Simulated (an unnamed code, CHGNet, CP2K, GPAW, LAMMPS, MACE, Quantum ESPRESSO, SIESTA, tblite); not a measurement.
# Glassy 68GeO2-32ZnO (mol %) (91 atoms) in CP2K

How do the settings of CP2K change the result for glassy 68GeO2-32ZnO (mol %) (91 atoms)? A plane-wave run serves as the yardstick.

Program: CP2K 2026.2. Level of theory: the method is named at each step. Results are calculated unless marked as measured.

## 1. The structure

The cell holds 91 atoms: 23 Ge, 11 Zn and 57 O. Cell: a = 10.977 Å, b = 10.977 Å, c = 10.977 Å, α = 90.0°, β = 90.0°, γ = 90.0°. 91 atoms (23 Ge, 11 Zn, 57 O) placed at random at 4 g/cm³, melted at 4000 K for 10 ps at fixed volume with the Morse and Coulomb pair potential with partial charges (Pedone, Malavasi, Menziani, Cormack and Segre, J. Phys. Chem. B 110, 11780 (2006)). Quenched from 4000 K to 300 K at 50 K/ps and fixed volume, held 10 ps at zero pressure, then minimised at fixed cell.

The yardstick, on the same geometry:

| Item | Value |
| --- | --- |
| method | Kohn-Sham DFT, PBE, SSSP efficiency 1.3.0 pseudopotentials, plane waves (Quantum ESPRESSO 7.5); sssp-pbe-1.3.0-efficiency, cutoffs 60/480 Ry, Γ point |
| r.m.s. force component | 0.8916 eV/Å |
| longest force | 2.508 eV/Å |
| pressure | 6.047 GPa |
| gap (highest filled to lowest empty level) | 1.253 eV |
| time | 4.5 min on 4 MPI ranks of Arm Neoverse V2, shared host |
| CPU time | 18 min |

## 2. PBE, DZVP-MOLOPT-SR, 800/50 Ry, OT DIIS

Method: Kohn-Sham DFT, PBE, GTH-PBE pseudopotentials, Gaussian and plane waves, DZVP-MOLOPT-SR-GTH, orbital transformation.

input.inp

```
&GLOBAL
  PROJECT cell
  RUN_TYPE ENERGY_FORCE
  PRINT_LEVEL LOW
&END GLOBAL
&FORCE_EVAL
  METHOD QS
  STRESS_TENSOR ANALYTICAL
  &DFT
    BASIS_SET_FILE_NAME BASIS_MOLOPT
    POTENTIAL_FILE_NAME GTH_POTENTIALS
    &MGRID
      CUTOFF 800
      REL_CUTOFF 50
      NGRIDS 5
    &END MGRID
    &QS
      EPS_DEFAULT 1.0E-12
    &END QS
    &SCF
      SCF_GUESS ATOMIC
      EPS_SCF 1.0E-06
      MAX_SCF 30
      &OT
        MINIMIZER DIIS
        PRECONDITIONER FULL_ALL
        ENERGY_GAP 0.001
      &END OT
      &OUTER_SCF
        EPS_SCF 1.0E-06
        MAX_SCF 8
      &END OUTER_SCF
      &PRINT
        &RESTART OFF
        &END RESTART
      &END PRINT
    &END SCF
    &XC
      &XC_FUNCTIONAL PBE
      &END XC_FUNCTIONAL
    &END XC
    &PRINT
      &MULLIKEN ON
      &END MULLIKEN
      &LOWDIN ON
      &END LOWDIN
      &MO_CUBES
        NHOMO 1
        NLUMO 4
        WRITE_CUBE F
      &END MO_CUBES
    &END PRINT
  &END DFT
  &SUBSYS
    &CELL
      A 10.97741 0.00000 0.00000
      B 0.00000 10.97741 0.00000
      C 0.00000 0.00000 10.97741
    &END CELL
    &TOPOLOGY
      COORD_FILE_NAME structure.xyz
      COORD_FILE_FORMAT XYZ
    &END TOPOLOGY
    &KIND Ge
      BASIS_SET DZVP-MOLOPT-SR-GTH-q4
      POTENTIAL GTH-PBE-q4
    &END KIND
    &KIND Zn
      BASIS_SET DZVP-MOLOPT-SR-GTH-q12
      POTENTIAL GTH-PBE-q12
    &END KIND
    &KIND O
      BASIS_SET DZVP-MOLOPT-SR-GTH-q6
      POTENTIAL GTH-PBE-q6
    &END KIND
  &END SUBSYS
  &PRINT
    &FORCES ON
    &END FORCES
    &STRESS_TENSOR ON
    &END STRESS_TENSOR
  &END PRINT
&END FORCE_EVAL
```

structure.xyz

```xyz
91

Ge 8.89521 8.89434 3.66020
Ge 8.52429 1.20367 4.62522
Ge 9.06910 5.49277 1.51027
Ge 8.65613 6.42519 6.06129
Ge 7.66937 9.13727 0.49508
Ge 1.93444 8.29541 6.53375
Ge 1.02452 7.58550 3.39301
Ge 5.51428 6.01628 6.15646
Ge 9.01278 0.87358 7.98804
Ge 10.70232 8.11121 0.10966
Ge 0.98380 0.15939 1.07864
Ge 5.85568 5.73065 1.70413
Ge 1.56977 4.30325 2.78376
Ge 4.92930 9.31631 5.48969
Ge 6.77383 2.91011 9.08622
Ge 2.41931 6.94672 9.35144
Ge 9.73784 2.50614 1.78833
Ge 4.80514 9.22135 10.29934
Ge 1.89174 3.82947 8.89478
Ge 1.04121 0.24886 7.18779
Ge 6.57031 1.35176 1.01069
Ge 4.09886 8.53241 2.47167
Ge 3.20837 0.97084 9.55166
Zn 5.66390 1.55341 6.05459
Zn 5.39726 2.76499 3.51497
Zn 7.50405 4.22136 4.19041
Zn 3.73320 0.65359 3.27807
Zn 8.19519 8.59608 8.74318
Zn 3.20255 3.42759 5.62548
Zn 0.63076 4.37966 5.93856
Zn 9.35747 3.83013 9.66166
Zn 0.82429 1.70655 3.94473
Zn 3.66404 4.16417 0.05983
Zn 6.18390 5.98258 9.54442
O 2.54039 5.26356 9.69119
O 5.45303 7.66574 5.55545
O 10.54973 8.50178 3.28148
O 5.85085 2.52305 7.73984
O 10.01074 5.40363 6.05229
O 5.33601 6.12858 7.83930
O 7.11391 2.24938 4.54728
O 5.15642 5.39485 0.17180
O 2.45038 0.70585 8.04501
O 4.16219 1.91841 4.76672
O 2.02105 3.78951 7.20612
O 0.96349 7.52084 10.07595
O 2.11491 0.47455 10.79870
O 8.36402 2.17484 8.91201
O 0.94461 0.81518 5.61879
O 1.07118 5.92352 2.99398
O 0.41517 9.52718 0.79334
O 7.99990 2.01414 1.70347
O 2.43556 8.18476 2.59078
O 10.16245 6.71071 0.98830
O 3.40783 9.15121 6.27897
O 10.70737 0.76392 8.16269
[... 31 atom lines left out ...]
O 7.07483 10.73832 0.57368
O 4.45771 9.32443 1.00926
O 4.41621 4.94774 5.45072
O 8.83956 1.24648 6.31267
```

Started as:

```
> OMP_NUM_THREADS=1 mpirun -np 4 cp2k.psmp -i input.inp > output.txt
```

Numbers of over 12 decimals in the logs are rounded to 6 here.

What it wrote:

```text
CP2K| version string:                                       CP2K version 2026.2
 CP2K| Input file name                                                 input.inp
 GLOBAL| Basis set file name                                        BASIS_MOLOPT
 GLOBAL| Potential file name                                      GTH_POTENTIALS
 GLOBAL| Run type                                                   ENERGY_FORCE
 GLOBAL| Total number of message passing processes                             4
 GLOBAL| Number of threads for this process                                    1
 TOTAL NUMBERS AND MAXIMUM NUMBERS
  Total number of            - Atomic kinds:                                   3
                             - Atoms:                                         91
                             - Shell sets:                                    91
                             - Shells:                                       477
                             - Primitive Cartesian functions:                443
                             - Cartesian basis functions:                   1450
                             - Spherical basis functions:                   1315
  Maximum angular momentum of- Orbital basis functions:                        3
                             - Local part of the GTH pseudopotential:          2
                             - Non-local part of the GTH pseudopotential:      4
 SCF PARAMETERS         Density guess:                                    ATOMIC
                        max_scf:                                              30
                        eps_scf:                                        1.00E-06
                        Outer loop SCF in use
                        eps_scf                                         1.00E-06
                        max_scf                                                8
 Extrapolation method: initial_guess
 Number of electrons:                                                        566
[... lines left out ...]
  Step     Update method      Convergence         Total energy    Change
[... lines left out ...]
  Hartree energy:                                            1084.677875
  Exchange-correlation energy:                               -329.414134
  Total energy:                                             -1670.152051
  outer SCF iter =    1 RMS gradient =   0.81E-03 energy =      -1670.1520508237
  ----------------------------------- OT ---------------------------------------
  Minimizer      : DIIS                : direct inversion
                                         in the iterative subspace
                                         using   7 DIIS vectors
                                         safer DIIS on
  Preconditioner : FULL_ALL            : diagonalization, state selective
  Precond_solver : DEFAULT
  stepsize       :    0.15000000                  energy_gap     :    0.00100000
  eps_taylor     :   0.10000E-15                  max_taylor     :             4
  ----------------------------------- OT ---------------------------------------
  Step     Update method      Convergence         Total energy    Change
[...]
15 OT DIIS     0.15E+00    0.00000302     -1670.3893331769 -1.22E-07
    16 OT DIIS     0.15E+00    0.00000100     -1670.3893332404 -6.34E-08
  *** SCF run converged in    16 steps ***
  Electronic density on regular grids:       -565.9999999999        0.0000000001
  Core density on regular grids:              565.9999999994       -0.0000000006
  Total charge density on r-space grids:       -0.0000000005
  Total charge density g-space grids:          -0.0000000005
  Overlap energy of the core charge distribution:               2.88283e-05
  Self energy of the core charge distribution:              -3435.389416
  Core Hamiltonian energy:                                   1009.603371
  Hartree energy:                                            1084.916300
  Exchange-correlation energy:                               -329.519618
  Total energy:                                             -1670.389333
  outer SCF iter =    2 RMS gradient =   0.10E-05 energy =      -1670.3893332404
  outer SCF loop converged in   2 iterations or   46 steps
 !-----------------------------------------------------------------------------!
                     Mulliken Population Analysis
 #  Atom  Element  Kind  Atomic population                           Net charge
       1     Ge       1          2.547317                              1.452683
       2     Ge       1          2.497848                              1.502152
       3     Ge       1          2.586749                              1.413251
[...]
# Total charge                            566.000000                 -0.000000
 !-----------------------------------------------------------------------------!
 LOWDIN POPULATION ANALYSIS
 #  Atom  Element  Kind  Atomic population                           Net charge
[...]
90     O        3          6.350289                             -0.350289
      91     O        3          6.540468                             -0.540468
 # Total charge                            566.000000                 -0.000000
  Eigenvalues of the occupied subspace spin            1
      -0.69804860     -0.69113548     -0.67572665     -0.66937062
      -0.66199865     -0.65603883     -0.65517213     -0.64961319
      -0.64654846     -0.64131610     -0.64084707     -0.63744128
[...]
0.05845847      0.05944901      0.06162922      0.06183688
       0.06438175      0.06627794      0.07296446
 Fermi Energy [eV] :    1.985464
  Using OT eigensolver for additional unoccupied orbitals spin            1
  Lowest Eigenvalues of the unoccupied subspace spin            1
 OT| Eigensolver reached convergence in 271 iterations
       0.11401825      0.16344099      0.17570348      0.19344126
 HOMO - LUMO gap [eV] :    1.117130
 ENERGY| Total FORCE_EVAL ( QS ) energy [hartree]          -1670.389333
 FORCES| Atomic forces [hartree/bohr]
 FORCES|   Atom     x               y               z               |f|
 FORCES|      1  4.32996039E-03 -9.38285326E-03  1.13768511E-02   1.53694253E-02
 FORCES|      2  6.12155224E-03 -1.25969877E-02  3.54210455E-03   1.44465915E-02
 FORCES|      3 -1.92251905E-02 -3.11632556E-03  3.02153630E-02   3.59484019E-02
[...]
FORCES|     90 -1.64573268E-02 -2.37940080E-02 -2.05470240E-02   3.54849069E-02
 FORCES|     91 -1.64716472E-03  1.73791299E-02 -1.49062103E-02   2.29552263E-02
 FORCES| Sum    -5.22070807E-03 -6.48978868E-05 -1.39116416E-03
 FORCES| Total atomic force                                       5.40327143E-03
 STRESS| Analytical stress tensor [bar]
 STRESS|                        x                   y                   z
 STRESS|      x        6.66625490585E+04   5.62845590420E+03   8.17648987053E+03
 STRESS|      y        5.62845590420E+03   6.00931185614E+04   3.31989638592E+03
 STRESS|      z        8.17648987053E+03   3.31989638592E+03   8.12050356204E+04
 STRESS| 1/3 Trace                                             6.93202344134E+04
```

Banners, paths, timers and routine set-up lines are dropped from the logs unmarked, and long logs keep their key lines alone; longer cuts are marked.

Against the reference:

* r.m.s. force component: 0.9207 eV/Å
* r.m.s. difference of force components: 72.13 meV/Å
* longest difference of force vectors: 333 meV/Å
* force difference over r.m.s. force: 8.09 %
* slope of forces against the reference's: 1.03
* correlation of force components: 0.9973
* gap (highest filled to lowest empty level): 1.117 eV
* gap difference: -0.1357 eV
* pressure: 6.932 GPa
* pressure difference: 0.885 GPa

Length of the force difference by element (eV/Å):

```
element  atoms   mean  most
     Ge     23   0.14  0.33
      O     57   0.11  0.21
     Zn     11  0.088  0.14
```

A closer look about O44, picked at random: 10 atoms, nearest first, numbered in the order of the input, with positions taken from that point.

```
atom      x      y      z  distance (Å)  bonds  Mulliken charge (e)     Fx     Fy  Fz (eV/Å)
 O44   0.00   0.00   0.00          0.00      4                -0.58  -0.20   0.05      -0.20
Zn25   1.24   0.85  -1.25          1.95      4                 0.60  -0.34   0.75      -0.83
Zn29  -0.96   1.51   0.86          1.98      4                 0.61   1.10   0.47       0.27
Zn27  -0.43  -1.26  -1.49          2.00      4                 0.64  -0.54  -0.73      -0.35
Zn24   1.50  -0.36   1.29          2.01      4                 0.52   0.33  -0.52       1.01
 O75   1.09  -0.55  -2.66          2.92      3                -0.66  -1.07  -0.01       0.60
 O41   2.95   0.33  -0.22          2.98      4                -0.68  -0.91   0.60       0.22
 O57  -2.55   1.69  -0.39          3.09      4                -0.68   0.11  -0.79       2.11
 O66   1.71  -2.29   1.20          3.10      2                -0.62   0.96   1.11       0.41
 O90   0.25   3.03   0.68          3.12      2                -0.65  -0.85  -1.22      -1.06
```

Forces lie 8.1 % from the reference's.

## 3. GFN1-xTB, OT DIIS

Method: GFN1-xTB tight binding (the program's own implementation), orbital transformation.

input.inp

```
&GLOBAL
  PROJECT cell
  RUN_TYPE ENERGY_FORCE
  PRINT_LEVEL LOW
&END GLOBAL
&FORCE_EVAL
  METHOD QS
  STRESS_TENSOR ANALYTICAL
  &DFT
    &QS
      METHOD XTB
      &XTB
        GFN_TYPE 1
        DO_EWALD T
        CHECK_ATOMIC_CHARGES F
      &END XTB
    &END QS
    &SCF
      SCF_GUESS ATOMIC
      EPS_SCF 1.0E-06
      MAX_SCF 30
      &OT
        MINIMIZER DIIS
        PRECONDITIONER FULL_SINGLE_INVERSE
      &END OT
      &OUTER_SCF
        EPS_SCF 1.0E-06
        MAX_SCF 8
      &END OUTER_SCF
      &PRINT
        &RESTART OFF
        &END RESTART
      &END PRINT
    &END SCF
    &PRINT
      &MULLIKEN ON
      &END MULLIKEN
      &MO_CUBES
        NHOMO 1
        NLUMO 4
        WRITE_CUBE F
      &END MO_CUBES
    &END PRINT
  &END DFT
  &SUBSYS
    &CELL
      A 10.97741 0.00000 0.00000
      B 0.00000 10.97741 0.00000
      C 0.00000 0.00000 10.97741
    &END CELL
    &TOPOLOGY
      COORD_FILE_NAME structure.xyz
      COORD_FILE_FORMAT XYZ
    &END TOPOLOGY
  &END SUBSYS
  &PRINT
    &FORCES ON
    &END FORCES
    &STRESS_TENSOR ON
    &END STRESS_TENSOR
  &END PRINT
&END FORCE_EVAL
```

structure.xyz is that of step 2.

Started as:

```
> OMP_NUM_THREADS=1 cp2k.psmp -i input.inp > output.txt
```

What it wrote:

```text
CP2K| version string:                                       CP2K version 2026.2
 CP2K| Input file name                                                 input.inp
 GLOBAL| Basis set file name                                           BASIS_SET
 GLOBAL| Potential file name                                           POTENTIAL
 GLOBAL| Run type                                                   ENERGY_FORCE
 GLOBAL| Total number of message passing processes                             1
 GLOBAL| Number of threads for this process                                    1
[... lines left out ...]
 Number of electrons:                                                        456
[... lines left out ...]
  Step     Update method    Convergence         Total energy    Change
[... lines left out ...]
  Total energy:                                              -317.561189
[... lines left out ...]
  Step     Update method    Convergence         Total energy    Change
[... lines left out ...]
  *** SCF run converged in    19 steps ***
[... lines left out ...]
  Total energy:                                              -317.563595
[... lines left out ...]
  outer SCF loop converged in   2 iterations or   49 steps
[... lines left out ...]
      -0.46034770     -0.45751627     -0.45630573     -0.45411180
[...]
-0.14686935     -0.14616151     -0.14544965     -0.14325873
      -0.14135539     -0.13962761     -0.13640816     -0.13263225
 Fermi Energy [eV] :   -3.609107
 ENERGY| Total FORCE_EVAL ( QS ) energy [hartree]           -317.563595
 FORCES| Atomic forces [hartree/bohr]
 FORCES|   Atom     x               y               z               |f|
 FORCES|      1 -1.48764439E-03 -6.40785668E-03  2.32429023E-03   6.97682149E-03
 FORCES|      2  2.74620880E-03 -5.38290840E-04  5.26310279E-03   5.96084480E-03
 FORCES|      3 -1.82761224E-02 -1.87234530E-02  1.44268698E-02   2.98784021E-02
[...]
FORCES|     90 -1.75109495E-02 -2.36526180E-02 -1.06567157E-02   3.12992856E-02
 FORCES|     91  1.21473689E-03  1.34248156E-02 -6.91664170E-03   1.51506169E-02
 FORCES| Sum     2.22716810E-15  1.43357548E-14 -2.70877071E-15
 FORCES| Total atomic force                                       1.47584411E-14
 STRESS| Analytical stress tensor [bar]
 STRESS|                        x                   y                   z
 STRESS|      x       -4.84837382529E+04   3.27716890696E+03  -6.71746088585E+03
 STRESS|      y        3.27716890696E+03  -3.18190785231E+04   5.65991258645E+03
 STRESS|      z       -6.71746088585E+03   5.65991258645E+03  -3.55470793237E+04
 STRESS| 1/3 Trace                                            -3.86166320332E+04
```

Numbers from this run, and their distance from the reference:

```
r.m.s. force component                  : 0.6813 eV/Å
r.m.s. difference of force components   : 492.7 meV/Å
longest difference of force vectors     : 2066 meV/Å
force difference over r.m.s. force      : 55.26 %
slope of forces against the reference's : 0.6392
correlation of force components         : 0.8366
pressure                                : -3.862 GPa
pressure difference                     : -9.909 GPa
```

Against the first run (8.1 %), the force difference from the reference is 55 %; the model has changed, so this is no error of the program alone.

[end of part 1 of 3]

[Also dropped from logs without a mark: logging warnings of Python, and SIESTA's first energy breakdown and zero terms.]

[Logs are printed without paths, hosts, clocks, repeated set-up lines and the standing remarks that a program may print on its own settings, such as how far it seeks lower states.]

[Hosts, paths, dates, database ids (printed as entryN), source tags and the programs' standing remarks are cut or masked in the printed files.]
